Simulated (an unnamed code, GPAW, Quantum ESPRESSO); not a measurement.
# Bilayer GaSe: surface electronic structure, part 7 of 7

How far below the vacuum do the levels of bilayer GaSe lie, and where along the normal do they sit?

What experiments report for this system:
- Band energy, valence band maximum against Fermi level, 3 tetralayers: -1.3 eV (ARPES, 60 eV photons; MBE grown on bilayer graphene; 300 K; relative to Fermi level, so depends on doping and band alignment with the graphene substrate). “Tunable Quasiparticle Band Gap in Few Layer GaSe/graphene Van der Waals Heterostructures”, 2017, arxiv:1707.01288.

unnamed code, Quantum ESPRESSO 7.5 and GPAW 26.7.0; DFT, LDA, plane-wave PAW, default files, scalar-relativistic (the session's first sound run).

So far. Step 5 (With spin–orbit coupling): The path shows an indirect gap of 1.48 eV (valence top between K and Γ, conduction bottom at M). The least direct gap is 1.68 eV. Step 7 (Quantum ESPRESSO: planar potential): The two faces' values are one reading in the middle of a slightly sloping vacuum; the faces differ by about 0.11 eV.

## (10) GPAW, plane waves

This step: DFT, LDA, PAW datasets of GPAW, plane waves, scalar-relativistic (GPAW 26.7.0).

GPAW, with its own PAW datasets and plane waves, is a further check on the main run's cell.

run.py reads:

```python
import json
import numpy as np
from ase import Atoms
from ase.parallel import paropen
from gpaw import GPAW, PW, FermiDirac, Mixer, MixerDif, setup_paths

atoms = Atoms(['Se', 'Ga', 'Ga', 'Se', 'Se', 'Ga', 'Ga', 'Se'],
              cell=[[3.67086, 0.0, -0.0], [-1.83543, 3.179058, 0.0], [-0.0, 0.0, 28.44957]],
              scaled_positions=[[0.666667, 0.333333, 0.714865], [0.333333, 0.666667, 0.67381], [0.333333, 0.666667, 0.590112], [0.666667, 0.333333, 0.549151], [0.0, 0.0, 0.450924], [0.666667, 0.333333, 0.409838], [0.666667, 0.333333, 0.326139], [0.0, 0.0, 0.285089]],
              pbc=(True, True, True))
params = dict(mode=PW(420),
              xc='LDA',
              kpts={'size': (12, 12, 1), 'gamma': True},
              occupations=FermiDirac(0.02),
              nbands=-11,
              maxiter=200,
              txt='gs.txt',
              mixer=Mixer(0.05, 8, 80))
atoms.calc = calc = GPAW(**params)
atoms.get_potential_energy()
ef = calc.get_fermi_level()
nk, ns = len(calc.get_ibz_k_points()), calc.get_number_of_spins()
out = dict(free=atoms.get_potential_energy(force_consistent=True), ef=ef, nel=calc.get_number_of_electrons(), cell=atoms.cell[:], frac=atoms.get_scaled_positions(wrap=False),
           eig=[[calc.get_eigenvalues(k, s) for k in range(nk)] for s in range(ns)], forces=atoms.get_forces(apply_constraint=False))
out['v'] = calc.get_electrostatic_potential().mean(axis=(0, 1))
out['site_potential'] = calc.get_atomic_electrostatic_potentials()
dos = calc.dos(shift_fermi_level=False)
e = ef + np.arange(-30, 12, 0.05)
out['e'], out['dos'] = e - ef, dos.raw_dos(e, width=0.12)
kpts = [[0.333333, 0.333333, 0.0], [0.316667, 0.316667, 0.0], [0.3, 0.3, 0.0], [0.283333, 0.283333, 0.0], ..., [0.35, 0.3, 0.0]]  # list cut here
bands = calc.fixed_density(kpts=kpts, symmetry='off', txt='bands.txt', convergence={'bands': -2})
out['band_e'] = [[bands.get_eigenvalues(k, s) for k in range(len(kpts))] for s in range(ns)]
bands.write('bands.gpw', mode='all')
with paropen('out.json', 'w') as f:
    json.dump(out, f, default=lambda a: a.tolist())
```

On the command line:

```
$ OMP_NUM_THREADS=1 mpirun -n 4 gpaw python run.py > run.log
```

Numbers of over 12 decimals in the logs are rounded to 6 here.

The program printed:

```text
__  _  _
 | _ |_)|_||  |
 |__||  | ||/\| - 26.7.0

units:  Angstrom and eV
cores:  4
OpenMP: True

Versions:

Paths:

Git-hashes:

OMP_NUM_THREADS: 1

Environment variables:
  GPAW_CPUPY:          False
  GPAW_DEBUG:          False
  GPAW_MPI_BACKEND:    cgpaw
  GPAW_MPI_OPTIONS:    None
  GPAW_NO_C_EXTENSION: False
  GPAW_NO_GPU_MPI:     False
  GPAW_TRACE:          False
  GPAW_USE_GPUS:       False

Input parameters:
  mode=PW(ecut=420.0),
  kpts=MonkhorstPack(size=(12, 12, 1), gamma=True),
  maxiter=200,
  mixer=Pulay(name='pulay', nmaxold=8, beta=0.05, weight=80, sigma=0.015, g_ss=None),
  nbands=-11,
  occupations=Occupations(name='fermi-dirac', width=0.02, fixmagmom=False),
  xc=XC(name='LDA')

Diagonalizing LCAO Hamiltonian
Converting LCAO to pw mode

            Se
        Ga

        Ga

            Se

       Se
            Ga

            Ga

       Se

Atoms  # Å, Bohr magnetons
|   | symbol |         x |        y |         z |    initial magnetic moments |
|---|--------|-----------|----------|-----------|-----------------------------|
| 0 |     Se |  1.835432 | 1.059685 | 20.337602 | ( 0.0000,  0.0000,  0.0000) |
| 1 |     Ga | -0.000002 | 2.119373 | 19.169605 | ( 0.0000,  0.0000,  0.0000) |
| 2 |     Ga | -0.000002 | 2.119373 | 16.788433 | ( 0.0000,  0.0000,  0.0000) |
| 3 |     Se |  1.835432 | 1.059685 | 15.623110 | ( 0.0000,  0.0000,  0.0000) |
| 4 |     Se |  0.000000 | 0.000000 | 12.828594 | ( 0.0000,  0.0000,  0.0000) |
| 5 |     Ga |  1.835432 | 1.059685 | 11.659715 | ( 0.0000,  0.0000,  0.0000) |
| 6 |     Ga |  1.835432 | 1.059685 |  9.278514 | ( 0.0000,  0.0000,  0.0000) |
| 7 |     Se |  0.000000 | 0.000000 |  8.110659 | ( 0.0000,  0.0000,  0.0000) |

Unit cell  # Å
| periodic |         x |        y |         z |   lengths |     angles |
|----------|-----------|----------|-----------|-----------|------------|
|      yes |  3.670860 | 0.000000 | -0.000000 |  3.670860 |  90.000000 |
|      yes | -1.835430 | 3.179058 |  0.000000 |  3.670860 |  90.000000 |
|      yes | -0.000000 | 0.000000 | 28.449570 | 28.449570 | 120.000000 |

Number of symmetries: 1
Symmetry operations  # r_c * U_cc + t_c -> r_c
|   | kind |            matrix            |
|---|------|------------------------------|
| 0 |  E   |  1, 0, 0,  0, 1, 0,  0, 0, 1 |

BZ-sampling:
  Number of BZ points: 144
  Number of IBZ points: 74

  Monkhorst-Pack size: [12, 12, 1]
  Monkhorst-Pack shift: [0.041667, 0.041667, 0.0]

K-points  # in reciprocal-cell coordinates
|     |                                coordinates |     weight |
|-----|--------------------------------------------|------------|
|   0 | ( -0.00000000,  -0.00000000,   0.00000000) | 0.00694444 |
|   1 | ( -0.00000000,   0.08333333,   0.00000000) | 0.01388889 |
|   2 | ( -0.00000000,   0.16666667,   0.00000000) | 0.01388889 |
|   3 | ( -0.00000000,   0.25000000,   0.00000000) | 0.01388889 |
|   4 | ( -0.00000000,   0.33333333,   0.00000000) | 0.01388889 |
|   5 | ( -0.00000000,   0.41666667,   0.00000000) | 0.01388889 |
|   6 | ( -0.00000000,   0.50000000,   0.00000000) | 0.00694444 |
|   7 | (  0.08333333,  -0.41666667,   0.00000000) | 0.01388889 |
|   8 | (  0.08333333,  -0.33333333,   0.00000000) | 0.01388889 |
|   9 | (  0.08333333,  -0.25000000,   0.00000000) | 0.01388889 |
| ... |                                            |            |
|  73 | (  0.50000000,   0.50000000,   0.00000000) | 0.00694444 |

Plane wave coefficients: 6540
Cutoff: 420.0 eV

Spin-components: 1 (collinear spins)
Bands:           29
Projectors:      40
Spin-degeneracy: 2
Datatype:        complex128

  Storage: CPU
  Wave functions: 223_287_008 bytes (55_821_752 per core)
  Projectors: 207_887_904 bytes (51_971_976 per core)

Parallelization:
  kpt:    4
  domain: 1
  band:   1

Density:
  Valence electrons: 36.0
  Components: 1
  Grid points: [ 18  18 135]
  Charge: 0.0  # |e|

Potential:
  Grid points: [ 18  18 135]

species:
  Se:
    name:    Selenium
    Z:       34.0
    valence: 6
    core:    28
    charge:  0.0  # [|e|]
    file:    Se.LDA.gz
    compensation charges:
      type: gauss
      rc: 0.27  # [Å]
      lmax: 2
    cutoffs:
      filter: 1.77  # [Å]
      core: 2.67  # [Å]
    projectors
    | kind |    occ | energy [eV] | rcut [Å] |
    |------|--------|-------------|----------|
    |   4s |  2.000 |     -17.472 |    0.847 |
    |   4p |  4.000 |      -6.656 |    1.005 |
    |    s |        |       9.739 |    0.847 |
    |    p |        |      20.555 |    1.005 |
    |    d |        |       0.000 |    0.847 |

    Using partial waves for Se as LCAO basis

  Ga:
    name:    Gallium
    Z:       31.0
    valence: 3
    core:    28
    charge:  0.0  # [|e|]
    file:    Ga.LDA.gz
    compensation charges:
      type: gauss
      rc: 0.37  # [Å]
      lmax: 2
    cutoffs:
      filter: 2.06  # [Å]
      core: 4.17  # [Å]
    projectors
    | kind |    occ | energy [eV] | rcut [Å] |
    |------|--------|-------------|----------|
    |   4s |  2.000 |      -9.167 |    1.164 |
    |   4p |  1.000 |      -2.734 |    1.164 |
    |    s |        |      18.045 |    1.164 |
    |    p |        |      24.478 |    1.164 |
    |    d |        |       0.000 |    1.164 |

    Using partial waves for Ga as LCAO basis

Reference energy: -475300.918973  # eV

eigensolver:
  PPCG
  Converge bands: occupied
  niter=2

density mixing:
  Pulay-Mixer
  Linear mixing parameters: 0.05
  Old densities: 8
  Fourier metric: weight=80, sigma=0.015

occupation numbers:
  Fermi-Dirac:
    width: 0.0200  # eV

poisson solver:
  ecut: 3360.0  # eV

xc functional:
  name: None

convergence criteria:
- Maximum [total energy] change in last 3 cyles: 0.0005 eV / valence electron
- Maximum integral of absolute [dens]ity change: 0.0001 electrons / valence electron
- Maximum integral of absolute [eigenst]ate change: 4e-08 eV^2 / valence electron
maximum number of iterations: 200

SCF iterations
|iter     |      energy | eigst |  dens |
|---------|-------------|-------|-------|
|iter:   1|  -35.608269 | -0.47 |       |
|iter:   2|  -35.558164 | -2.15 | -0.99 |
|iter:   3|  -35.226053 | -2.21 | -1.03 |
|iter:   4|  -35.203916 | -2.83 | -1.38 |
|iter:   5|  -35.185143 | -3.00 | -1.62 |
|iter:   6|  -35.178838 | -3.63 | -1.83 |
|iter:   7|  -35.177245c| -4.04 | -2.33 |
|iter:   8|  -35.177217c| -4.79 | -2.55 |
|iter:   9|  -35.176947c| -4.94 | -2.72 |
|iter:  10|  -35.176919c| -5.42 | -2.94 |
|iter:  11|  -35.176903c| -6.08 | -3.36 |
|iter:  12|  -35.176903c| -6.69 | -3.73 |
|iter:  13|  -35.176903c| -6.96 | -3.79 |
|iter:  14|  -35.176903c| -7.49c| -4.15c|

Converged in 14 steps
Energy contributions relative to reference atoms: (reference = -475300.918973)

Energy contributions:
  Kinetic:         113.302810
  Coulomb:        -100.607540
  Zero:             -0.072412
  External:          0.000000
  Xc:              -47.799761
  Entropy:          -0.000000
  Spinorbit:         0.000000
  ----------------------------
  Free energy:     -35.176903
  Extrapolated:    -35.176903

dipole moment: (-10.365882, -25.311893, -0.007008)  # |e|*Ang

Fermi level: 0.822
Eigenvalues  # (at kpt = [-0.000, -0.000, 0.000])
| band index |      eig [eV] | occ [0-2] |
|------------|---------------|-----------|
|          0 |       -14.334 |     2.000 |
|        ... |               |           |
|         10 |        -0.999 |     2.000 |
|         11 |        -0.826 |     2.000 |
|         12 |        -0.826 |     2.000 |
|         13 |        -0.754 |     2.000 |
|         14 |        -0.754 |     2.000 |
|         15 |        -0.671 |     2.000 |
|         16 |        -0.671 |     2.000 |
|         17 |         0.076 |     2.000 |
|         18 |         1.808 |     0.000 |
|         19 |         2.477 |     0.000 |
|         20 |         2.827 |     0.000 |
|         21 |         2.888 |     0.000 |
|         22 |         4.515 |     0.000 |
|         23 |         4.515 |     0.000 |
|         24 |         4.601 |     0.000 |
|         25 |         4.601 |     0.000 |
|        ... |               |           |
|         28 |         5.948 |     0.000 |

Gap: 1.511 eV
Transition (v -> c):
  (s=0, k=11, n=17, [0.08, -0.08, 0.00]) -> (s=0, k=6, n=18, [-0.00, 0.50, 0.00])
Direct/indirect transitions are different
Direct gap: 1.731 eV
Transition at: (s=0, k=0, n=17, [-0.00, -0.00, 0.00])

Forces  # eV/Ang
|        x |        y |        z |
|----------|----------|----------|
| -0.00003 |  0.00002 |  0.25156 |  # Se   0
|  0.00003 | -0.00002 | -0.00880 |  # Ga   1
|  0.00003 | -0.00002 |  0.08667 |  # Ga   2
| -0.00003 |  0.00002 | -0.13814 |  # Se   3
|  0.00001 | -0.00001 |  0.13380 |  # Se   4
| -0.00001 |  0.00001 | -0.08214 |  # Ga   5
| -0.00001 |  0.00001 |  0.00911 |  # Ga   6
|  0.00001 | -0.00001 | -0.25209 |  # Se   7

  Init:     1.569  # ╸
  Forces:   0.729  #

Max RSS: 407.758  # MiB
```

Hardware: 4 MPI ranks of Arm Neoverse V2, shared host.

Numbers from this step:

```
free energy                                                         : -35.18 eV
Fermi energy                                                        : 0.8221 eV
gap on the k-mesh                                                   : 1.511 eV
ionisation potential, upper face                                    : 5.480 eV
upper vacuum level less the lowest empty level (Kohn–Sham affinity) : 3.969 eV
ionisation potential, lower face                                    : 5.480 eV
```

A(k,E), total over k along the path and E. Zero: valence-band maximum.

Values in eV⁻¹, 12 rows by 16 columns, each cell a mean:
```
2.1 1.4 1.2 1.7 2.1 2.8 3.7 3.5 3.3 2.7 3.4 3.0 2.6 3.2 2.4 2.2
1.7 2.2 2.8 3.3 3.7 2.9 0.9 1.7 2.1 1.0 0.6 1.4 1.9 1.4 1.2 1.6
1.4 2.0 1.8 1.1 0.7 1.7 2.5 2.1 1.9 2.7 2.5 1.9 1.7 2.5 2.6 1.4
1.1 0.5 0.2 0.1 0.2 0.3 0.9 0.5 0.2 0.4 1.1 1.9 2.1 1.1 0.6 1.1
0.1 0.1 0.1 0.2 0.4 0.8 0.8 0.8 0.6 0.3 0.2 0.2 0.2 0.2 0.1 0.1
0.2 0.2 0.8 1.7 1.7 2.5 4.9 3.6 2.0 1.8 1.1 0.3 0.2 0.2 0.2 0.2
1.8 2.4 1.9 1.2 3.4 4.9 3.7 4.7 3.9 3.3 3.0 2.8 2.3 2.0 2.0 1.8
3.1 1.8 2.2 3.9 2.9 1.4 0.3 0.6 2.6 1.9 3.0 4.3 4.9 4.3 2.7 3.2
1.2 3.1 3.7 2.1 1.6 1.0 1.0 1.0 1.2 2.1 1.5 1.3 1.7 2.5 3.0 1.1
3.1 2.0 1.1 1.7 1.6 1.0 0.9 1.0 1.2 1.9 1.3 1.0 0.5 0.6 1.8 3.1
0.5 0.6 1.6 0.9 0.2 0.2 0.2 0.2 0.2 0.5 1.6 0.5 0.2 0.2 0.3 0.5
1.6 1.7 1.5 1.7 1.6 1.4 1.2 1.3 1.5 1.6 1.6 1.7 1.7 1.7 1.7 1.6
```
Columns: k along the path (Å⁻¹) from 0 to 2.70; rows upwards: E (eV) from -7.04 to 4.89.

Peaks of A(k,E) at the labelled points: for each region the eleven nearest the zero at most, each over 6 % of that point's highest, and the highest may be left out; weight and spread sum the levels within three half widths or 0.3 eV, so near peaks share levels. Peaks of the spectral function, the first 40 of 85 rows:

```tsv
point	weight on	E (eV)	A (1/eV)	weight near the peak	rms spread of levels (eV)
K	total	-4.78	4.789	4	0.214
K	total	-4.36	4.827	4	0.214
K	total	-2.88	3.769	2	0.079
K	total	-2.2	4.983	4	0.194
K	total	1.78	3.105	2	0.098
K	total	1.9	3.117	2	0.098
K	total	3.06	4.391	2	0.011
K	total	4.1	2.937	2	0.127
K	total	4.32	2.987	2	0.127
K	total	4.9	2.708	2	0.182
K	top	-6.36	1.143	0.53	0.001
K	top	-4.78	0.772	0.997	0.195
K	top	-4.36	1.619	0.997	0.195
K	top	-2.96	0.59	0.219	0.019
K	top	-2.28	1.866	1.01	0.068
K	top	-1.84	0.711	0.682	0.183
K	top	1.94	1.048	0.502	0.049
K	top	3.06	1.038	0.469	0.005
K	top	4.34	1.009	0.529	0.102
K	middle	-4.78	2.251	1.566	0.207
K	middle	-4.36	1.498	1.566	0.207
K	middle	-2.94	1.361	0.748	0.078
K	middle	-2.1	1.303	1.027	0.183
K	middle	-1.84	1.088	0.919	0.159
K	middle	1.76	0.657	0.406	0.098
K	middle	3.06	1.127	0.516	0.011
K	middle	4.1	0.618	0.408	0.127
K	middle	4.32	0.618	0.408	0.127
K	middle	4.9	0.671	0.487	0.181
Γ	total	-6.76	2.426	2	0.197
Γ	total	-4.56	2.236	1	0
Γ	total	-3.66	2.256	1	0
Γ	total	-0.94	12.87	9	0.13
Γ	total	-0.1	2.71	1	0
Γ	total	1.64	2.415	1	0
Γ	total	2.32	2.913	3	0.181
Γ	total	2.7	4.513	3	0.181
Γ	total	4.4	8.044	4	0.043
Γ	top	-6.76	0.67	0.453	0.189
Γ	top	-4.56	0.578	0.259	0
```

The planar mean, electrostatic potential oscillates, so the rows of the table below give means over windows of 1.69 Å about each position, cut where the curve ends. Its maxima inside the range that stand out by 2 % of the span (Å: eV): 8.7: -7.91, 10.4: 2.27, 12.1: -7.94, 14.2: 4.06, 16.3: -7.94, 18.0: 2.32, 19.7: -7.86. Its minima: 8.1: -16.5, 9.3: -9.79, 11.7: -9.87, 12.9: -16.4, 15.6: -16.4, 16.8: -9.83, 19.2: -9.74, 20.3: -16.5.

From the valence-band maximum. Table of planar mean, electrostatic potential by z; means over each step:

```tsv
z (Å)	planar mean, electrostatic potential (eV)
0.84	5.48
2.54	5.47
4.23	5.46
5.92	5.29
7.61	-5.32
9.30	-6.63
10.99	-2.44
12.68	-9.94
14.37	1.74
16.05	-11.0
17.75	-0.840
19.44	-8.91
21.12	-2.07
22.82	5.43
24.51	5.49
26.20	5.49
27.89	5.48
```

The DOS has structure finer than the step of the table below, so its rows give means over 1 eV, whole bins alone (the curve runs from -15.7 to 4.56 eV). Peaks (eV: height): -12.8: 8.99, -4.4: 4.95, -4.0: 5.15, -2.9: 6.5, -2.2: 8.39, 3.0: 6.74, 4.3: 7.17.

DOS against E, zero at the valence-band maximum; means over each step:

```tsv
E (eV)	DOS (states/eV/cell)
-15	0.0293
-14	2.28
-13	5.63
-12	0.0630
-11	0
-10	0
-9	0
-8	0.431
-7	4.07
-6	1.97
-5	1.37
-4	4.34
-3	5.22
-2	7.11
-1	3.00
0	0.483
1	0.0595
2	3.31
3	4.49
4	4.49
```

Levels are drawn here with a half width of 0.15 eV, so heights of A(k,E) don't compare between steps with other widths.

## (11) The programs side by side

Each program ran the same cell and functional with its own potentials and basis. Levels are from each run's zero of energy.

```tsv
quantity	unnamed code	QE	GPAW
ionisation potential, upper face (eV)	5.47	5.48	5.48
level at K (eV)	-2.06	-2.06	-2.06
level at K (eV)	-1.81	-1.81	-1.81
level at K (eV)	1.75	1.74	1.74
level at K (eV)	1.95	1.94	1.94
level at Γ (eV)	-0.95	-0.96	-0.98
level at Γ (eV)	-0.88	-0.89	-0.91
level at Γ (eV)	-0.80	-0.80	-0.83
level at Γ (eV)	-0.08	-0.09	-0.08
level at M (eV)	-1.94	-1.94	-1.94
level at M (eV)	-1.78	-1.78	-1.78
level at M (eV)	1.51	1.50	1.51
level at M (eV)	1.57	1.56	1.57
```

## (12) What came out

```
ionisation potential          : 5.47 eV
electron affinity (Kohn–Sham) : 3.97 eV
```

What this shows: The valence top of bilayer GaSe lies 5.47 eV below the vacuum and the lowest empty level 3.97 eV without spin–orbit coupling (5.45 and 3.97 eV with it). The gap on the path is indirect, from a point between K and Γ to M; with spin–orbit coupling it is indirect, from a point between K and Γ to M, 1.48 eV. The scalar-relativistic gap is 0.40 eV wider than in the crystal as given, the usual direction, since the bands that disperse along the stacking narrow in few sheets; relaxation of the sheet may add to it. At 21.2 eV the valence spectrum has its highest listed peaks within 10.8 eV at 2.2 eV (Se 4p), 2.9 eV (Se 4p) and 3.9 eV (Se 4p). At 1486.7 eV the valence spectrum has its highest listed peaks within 13 eV at 2.2 eV (Se 4p), 2.9 eV (Se 4p), 3.9 eV (Se 4p), 6.8 eV (mixed, Ga 4s leading) and 12.6 eV (Se 4s), and the deeper Ga 3d line at 14.8 eV is higher still (without the spin–orbit splitting that a measurement shows). The shell named is the one with most of the intensity, cross sections included, not always the one with most states there. In the main run, from 1486.7 eV towards hard X-rays the Se 4s share grows by 42 points, as its cross section falls more slowly with photon energy than those of the shells it gains on. With spin-orbit coupling on, the ionisation potential moves from 5.47 to 5.45 eV. The plane-wave programs agree on the ionisation potential, upper face to 0.01 eV. Over the 12 levels in this table, those of QE differ from the unnamed code's by 0.004 eV on average and 0.011 eV at most, matching each to the nearest level within 0.3 eV. Over the 12 levels in this table, those of GPAW differ from the unnamed code's by 0.011 eV on average and 0.034 eV at most, matching each to the nearest level within 0.3 eV. No difference from the measured values is worked out, since they weren't matched one to one with these outputs. Semilocal functionals put filled localised shells such as Ga 3d too near the top of the filled states. The slab is slightly polar and has no dipole correction: the values for both faces are one reading in the middle of a sloping vacuum, and the faces differ by about 0.11 eV. The affinity uses the Kohn–Sham gap, which is too small, so the true affinity is lower and the true ionisation potential usually higher.

[Logs are printed without paths, hosts, clocks, repeated set-up lines and the standing remarks that a program may print on its own settings, such as how far it seeks lower states.]

[Hosts, paths, dates, database ids (printed as entryN), source tags and the programs' standing remarks are cut or masked in the printed files.]

[Maps of the electrostatic potential energy from the unnamed code leave out the sawtooth potential of an applied field or a dipole correction, so their vacuum need not be flat; work functions include it.]
